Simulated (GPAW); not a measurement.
**Bands by layer and vacuum level of monolayer GaS, strain +1 %**

The cell holds 4 atoms: 2 S and 2 Ga. Cell: a = 3.621 Å, b = 3.621 Å, c = 19.650 Å, α = 90.0°, β = 90.0°, γ = 120.0°. It derives from GaS. How the cell was made: sheets cut from a layered crystal; 1 sheet; biaxial strain (%): 1.; then relaxed. Regions: L1, 1 atom (1 S); L2, 1 atom (1 Ga); L3, 1 atom (1 Ga); rest, 1 atom (1 S). Vacuum lies along c.

```xyz
4
Lattice="3.6208 0.0000 0.0000 -1.8104 3.1357 0.0000 0.0000 0.0000 19.6500" Properties=species:S:1:pos:R:3
S     1.8104    1.0453   12.1302
Ga    0.0000    2.0905   11.0476
Ga    0.0000    2.0905    8.6024
S     1.8104    1.0453    7.5198
```

| Quantity | Value |
| --- | --- |
| method | DFT, PBEsol, PAW datasets of GPAW, plane waves, scalar-relativistic |
| program | GPAW 26.7.0 |
| settings of one run | cutoff 420 eV, 12×12×1 k-mesh, Fermi-Dirac occupations, smearing width 0.02 eV, gpaw pw, DOS method Gaussian, spectral half width 0.15 eV, supercell matrix ([1, 0, 0], [0, 1, 0], [0, 0, 1]), primitive lattice ([3.62085, 0.0, 0.0], [-1.810425, 3.135748, 0.0], [0.0, 0.0, 19.65]) Å, weights of the smooth orbitals' Fourier coefficients, renormalised |
| cost | 2 runs, 3.3 min in all on 2 MPI ranks of Intel Xeon at 2.80GHz (Skylake/Cascade Lake), shared host (the runs of this entry) |
| notes | The affinity uses the Kohn–Sham gap, which is too small, so the true affinity is lower and the true ionisation potential usually higher. |
| ionisation potential | 6.25 eV |
| electron affinity (Kohn–Sham) | 3.88 eV |

The valence top of monolayer GaS, strain +1 % lies 6.25 eV below the vacuum and the lowest empty level 3.88 eV. The gap on the path is indirect, from a point between K and Γ to Γ.

[Logs are printed without paths, hosts, clocks, repeated set-up lines and the standing remarks that a program may print on its own settings, such as how far it seeks lower states.]

[Hosts, paths, dates, database ids (printed as entryN), source tags and the programs' standing remarks are cut or masked in the printed files.]

[Maps of the electrostatic potential energy from the unnamed code leave out the sawtooth potential of an applied field or a dipole correction, so their vacuum need not be flat; work functions include it.]
